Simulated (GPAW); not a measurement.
**Dielectric function and optical constants of CrPbO3**

Aim: the dielectric function of CrPbO3, and the optical constants that follow from it.

Main program and level: GPAW 26.7.0; DFT, LDA, plane-wave PAW (GPAW data sets), scalar-relativistic, RPA, optical limit.

Most raw output is cut from this account.

## 1. Starting point

The structure is cubic, space group Pm-3m (No. 221). Conventional cell: a = 3.917 Å, b = 3.917 Å, c = 3.917 Å, α = 90.00°, β = 90.00°, γ = 90.00°. Nearest to Pb lie 12 O at 2.77 Å. Nearest to Cr lie 6 O at 1.96 Å. Nearest to O lie 2 Cr at 1.96 Å and 4 Pb at 2.77 Å. Farther neighbours and most contacts between anions are not listed.

## 2. Ground state

The self-consistent density comes first; it also tells whether there is a gap, which decides the occupations and the need for a Drude term.

This step: DFT, LDA, plane-wave PAW (GPAW data sets), scalar-relativistic, ground state (GPAW 26.7.0).

Contents of gs.py:

```python
from ase import Atoms
from ase.dft.bandgap import bandgap
from gpaw import GPAW, PW, FermiDirac

atoms = Atoms(['Pb', 'Cr', 'O', 'O', 'O'],
              cell=[[3.917057000000, 0.000000000000, 0.000000000000],
                    [0.000000000000, 3.917057000000, 0.000000000000],
                    [0.000000000000, 0.000000000000, 3.917057000000]],
              scaled_positions=[[0.500000000000, 0.500000000000, 0.500000000000],
                                [0.000000000000, 0.000000000000, 0.000000000000],
                                [0.500000000000, 0.000000000000, 0.000000000000],
                                [0.000000000000, 0.500000000000, 0.000000000000],
                                [0.000000000000, 0.000000000000, 0.500000000000]],
              pbc=[True, True, True])
atoms.set_initial_magnetic_moments([0.0, 3.0, 0.0, 0.0, 0.0])
atoms.calc = GPAW(mode=PW(400), xc='LDA', kpts={'size': (6, 6, 6), 'gamma': True},
                  occupations=FermiDirac(0.05), maxiter=150, txt='gs.txt')
print('energy (eV)', atoms.get_potential_energy())
print('Fermi level (eV)', atoms.calc.get_fermi_level())
print('valence electrons', atoms.calc.get_number_of_electrons())
print('gap (eV)', bandgap(atoms.calc, output=None)[0])
print('direct gap (eV)', bandgap(atoms.calc, direct=True, output=None)[0])
print('moments', atoms.get_magnetic_moments().round(3).tolist())
atoms.calc.write('gs.gpw')
```

Launch:

```bash
> OMP_NUM_THREADS=1 python gs.py
```

The job ended after 25 s (1 thread of Arm Neoverse V2, shared host; peak memory 0.17 GiB).

Numbers from this step:

| Quantity | Value |
| --- | --- |
| energy | -34.52 eV |
| Fermi energy | 7.265 eV |
| electrons | 38 |
| site moments | -0.008, 1.904, -0.012, -0.012, -0.012 μB |

There are states at the Fermi level within the smearing, so the occupations stay smeared and the carriers get a Drude term.

## 3. Bands for the response

At the fixed density, many empty bands are solved on the mesh of the response, since the spectrum sums over them.

This step: DFT, LDA, plane-wave PAW (GPAW data sets), scalar-relativistic, bands at fixed density (GPAW 26.7.0).

Contents of nscf.py:

```python
from ase.dft.bandgap import bandgap
from gpaw import GPAW, FermiDirac

calc = GPAW('gs.gpw').fixed_density(kpts={'size': (8, 8, 8), 'gamma': True}, nbands=47, convergence={'bands': 41},
                                    occupations=FermiDirac(0.05), txt='nscf.txt')
print('gap (eV)', bandgap(calc, output=None)[0])
print('direct gap (eV)', bandgap(calc, direct=True, output=None)[0])
print('top band over the Fermi level (eV)', min(calc.get_eigenvalues(kpt=k)[40] for k in range(len(calc.get_ibz_k_points()))) - calc.get_fermi_level())
calc.write('full.gpw', mode='all')
```

Launch:

```bash
> OMP_NUM_THREADS=1 python nscf.py
```

Wall time 62 s (1 thread); peak memory 0.23 GiB.

## 4. Dielectric function, RPA

Local fields let the induced charge screen the field inside the cell, which as a rule lowers ε, most along directions where the density is uneven.

This step: DFT, LDA, plane-wave PAW (GPAW data sets), scalar-relativistic, RPA, optical limit (GPAW 26.7.0).

Contents of df.py:

```python
from gpaw.response.df import DielectricFunction

df = DielectricFunction('full.gpw', frequencies={'type': 'nonlinear', 'domega0': 0.03, 'omega2': 8},
                        ecut=80,
                        eta=0.1,
                        nbands=41,
                        rate=0.2,
                        txt='df.txt')
for direction in ['x']:
    df.get_dielectric_function(xc='RPA', direction=direction, filename=f'df_{direction}.csv')
```

Launch:

```bash
> OMP_NUM_THREADS=1 python df.py
```

The job ended after 14 s (1 thread; peak memory 0.45 GiB).

This step gave:

| Property | Result |
| --- | --- |
| centre of weight of the strongest loss peak in the window | 10.87 eV |

The Im ε, E ∥ x has structure finer than the step of the table below, so its rows give means over 0.5 eV, whole bins alone (the curve runs from 0.619 to 15.0 eV). Peaks (eV: height): 2.78: 9.30, 3.26: 9.82, 5.27: 8.33, 6.02: 7.40, 7.55: 7.01, 8.45: 6.19, 9.02: 5.43.

Sum at mesh points, not converged in k. The Im ε, E ∥ x by photon energy; means over each step:

photon energy (eV), Im ε, E ∥ x and a bar from the least value:
```
      1.0        6.5 #####################
      1.5        4.8 ##############
      2.0        4.7 ##############
      2.5        6.0 ###################
      3.0        8.6 ##############################
      3.5        7.6 ##########################
      4.0        7.0 #######################
      4.5        6.2 ####################
      5.0        6.9 #######################
      5.5        7.7 ##########################
      6.0        6.8 ######################
      6.5        6.7 ######################
      7.0        5.6 #################
      7.5        6.3 ####################
      8.0        5.5 #################
      8.5        5.3 ################
      9.0        4.4 ############
      9.5        2.7 #####
     10.0        1.7 #
     10.5        1.4 
     11.0        1.5 
     11.5        1.4 
     12.0        1.7 #
     12.5        1.8 ##
     13.0        2.2 ###
     13.5        3.1 #######
     14.0        3.4 ########
     14.5        3.2 ########
```

Values under 1 per cm are given as 1; sum at mesh points, not converged in k. Absorption coefficient, E ∥ x against photon energy:

```
photon energy (eV)  absorption coefficient, E ∥ x (1/cm)
             1.010                                 1.3e5
             1.486                                 1.5e5
             1.985                                 1.8e5
             2.508                                 2.2e5
             3.018                                 4.0e5
             3.510                                 4.8e5
             3.980                                 5.5e5
             4.516                                 6.1e5
             4.981                                 6.4e5
             5.515                                 9.6e5
             6.021                                 1.0e6
             6.494                                 1.1e6
             6.985                                 1.1e6
             7.496                                 1.2e6
             8.026                                 1.5e6
             8.516                                 1.7e6
             9.023                                 1.8e6
             9.483                                 1.5e6
            10.026                                 1.2e6
            10.519                                 9.1e5
            11.029                                 8.7e5
            11.479                                 7.2e5
            12.023                                 8.7e5
            12.504                                 8.0e5
            13.000                                 9.8e5
            13.512                                 1.3e6
            14.040                                 1.8e6
            14.493                                 1.8e6
```

The reflectivity at normal incidence, E ∥ x has structure finer than the step of the table below, so its rows give means over 0.5 eV, whole bins alone (the curve runs from 0.619 to 15.0 eV). Peaks (eV: height): 3.26: 35.8, 5.56: 33.7, 6.66: 33.9, 8.03: 36.3, 8.58: 39.6, 9.15: 48.9.

Sum at mesh points, not converged in k. Reflectivity at normal incidence, E ∥ x against photon energy; means over each step:

photon energy (eV), reflectivity at normal incidence, E ∥ x (%) and a bar from the least value:
```
      1.0       30.7 ####################
      1.5       25.3 ###############
      2.0       26.8 #################
      2.5       31.6 #####################
      3.0       33.7 #######################
      3.5       31.1 #####################
      4.0       29.7 ###################
      4.5       27.4 #################
      5.0       29.2 ###################
      5.5       32.9 ######################
      6.0       30.8 #####################
      6.5       31.9 ######################
      7.0       29.8 ####################
      7.5       31.6 #####################
      8.0       34.7 ########################
      8.5       35.8 #########################
      9.0       41.0 ##############################
      9.5       41.1 ##############################
     10.0       35.7 #########################
     10.5       21.5 ############
     11.0       12.9 ####
     11.5        8.6 
     12.0        9.8 #
     12.5        9.3 #
     13.0       11.8 ###
     13.5       16.8 ########
     14.0       21.5 ############
     14.5       22.2 #############
```

The Im ε, E ∥ x has structure finer than the step of the table below, so its rows give means over 0.5 eV, whole bins alone (the curve runs from 0.619 to 15.0 eV). Peaks (eV: height): without local fields 2.78: 9.83, 3.26: 10.3, 5.27: 8.91, 6.02: 8.13, 7.85: 13.4, 13.43: 4.19; with local fields 2.78: 9.30, 3.26: 9.82, 5.27: 8.33, 6.02: 7.40, 7.55: 7.01, 8.45: 6.19, 9.02: 5.43.

Sum at mesh points, not converged in k. Table of Im ε, E ∥ x by photon energy; means over each step:

```
photon energy (eV)  without local fields  with local fields
               1.0                  6.51               6.45
               1.5                  4.98               4.83
               2.0                  4.93               4.71
               2.5                  6.37               5.97
               3.0                  9.11               8.64
               3.5                  7.99               7.63
               4.0                  7.46               7.01
               4.5                  6.63               6.20
               5.0                  7.46               6.88
               5.5                  8.20               7.70
               6.0                  7.47               6.81
               6.5                  7.58               6.68
               7.0                  6.22               5.61
               7.5                  8.60               6.32
               8.0                  10.4               5.50
               8.5                  6.16               5.28
               9.0                  3.83               4.35
               9.5                  2.75               2.67
              10.0                  2.01               1.74
              10.5                  1.88               1.39
              11.0                  2.06               1.48
              11.5                  2.07               1.41
              12.0                  2.09               1.71
              12.5                  2.42               1.79
              13.0                  3.17               2.22
              13.5                  4.01               3.12
              14.0                  2.99               3.41
              14.5                  2.36               3.24
```

Sum at mesh points, not converged in k. Table of loss function −Im 1/ε at q → 0, E ∥ x by energy loss; read off at these points:

energy loss (eV), loss function −Im 1/ε at q → 0, E ∥ x and a bar:
```
    0.750      0.097 ###
    0.911      0.146 #####
    1.000      0.134 ####
    1.250      0.090 ##
    1.500      0.082 ##
    1.750      0.056 #
    2.000      0.060 #
    2.250      0.047 
    2.500      0.037 
    2.750      0.057 #
    3.000      0.073 ##
    3.250      0.076 ##
    3.500      0.103 ###
    3.750      0.093 ##
    4.000      0.104 ###
    4.250      0.116 ###
    4.500      0.109 ###
    4.750      0.112 ###
    5.000      0.091 ##
    5.250      0.098 ###
    5.500      0.115 ###
    5.750      0.143 #####
    6.000      0.121 ####
    6.250      0.146 #####
    6.500      0.137 ####
    6.750      0.160 #####
    7.000      0.181 ######
    7.250      0.176 ######
    7.500      0.142 ####
    7.750      0.157 #####
    8.000      0.176 ######
    8.250      0.204 #######
    8.500      0.160 #####
    8.750      0.204 #######
    8.831      0.226 ########
    9.000      0.171 ######
    9.250      0.222 ########
    9.500      0.281 ##########
    9.750      0.307 ############
   10.000      0.447 #################
   10.250      0.556 ######################
   10.500      0.741 ##############################
   10.750      0.717 #############################
   11.000      0.596 ########################
   11.250      0.667 ###########################
   11.500      0.515 ####################
   11.750      0.407 ################
   12.000      0.438 #################
   12.250      0.408 ################
   12.500      0.316 ############
   12.750      0.296 ###########
   13.000      0.294 ###########
   13.250      0.255 #########
   13.500      0.228 ########
   13.750      0.249 #########
   14.000      0.275 ##########
   14.250      0.306 ###########
   14.500      0.296 ###########
   14.678      0.322 ############
   14.750      0.307 ############
```

At chosen wavelengths:

```
wavelength (nm)     n      k  R (%)     1/α
           1550  1.97  2.216   42.6   56 nm
            800  2.61  0.898   24.6   71 nm
            532  3.08  0.603   27.5   70 nm
            450  3.27  1.404   35.3   25 nm
            405  2.97  1.315   32.1   25 nm
            365  2.52  1.546   31.8   19 nm
            193  2.10  1.584   30.7  9.7 nm
```

A polished face would reflect 27 % of daylight and look faintly blue (CIE x = 0.293, y = 0.300 under D65).

## 5. What came out

| Property | Result |
| --- | --- |
| centre of weight of the strongest loss peak in the window, first axis | 10.9 eV |

**Reading.** At this level (LDA, RPA) CrPbO3 is a metal. The mesh is too coarse to trust the carriers' weight, the reflectivity or the colour to better than tens of per cent. A polished face would reflect 27 % of daylight and look faintly blue (CIE x = 0.293, y = 0.300 under D65). The carriers' damping of 0.2 eV is typed, not computed; it shapes the response at the lowest energies. Spin-orbit coupling is left out although heavy atoms are present. The magnetic state comes from one start and need not be the lowest. In this version of GPAW the matrix elements of the optical limit are incomplete, which can lower ε − 1 by up to a tenth where first-row anions or d states rule, and shift it by more in d metals. GPAW's carrier term has the form −ωp²/(ω + i·rate)², which damps like twice the rate and fails at low energy, so the curves leave the lowest energies out. The sum runs over mesh points 0.20 Å⁻¹ apart with no interpolation, so peaks are partly noise of the mesh, and the Drude plasma energy, a sum over the Fermi surface, isn't converged.

[Machine, clock and banner lines and Python warnings are left out of the logs.]

[Logs are printed without paths, hosts, clocks, repeated set-up lines and the standing remarks that a program may print on its own settings, such as how far it seeks lower states.]

[Hosts, paths, dates, database ids (printed as entryN), source tags and the programs' standing remarks are cut or masked in the printed files.]
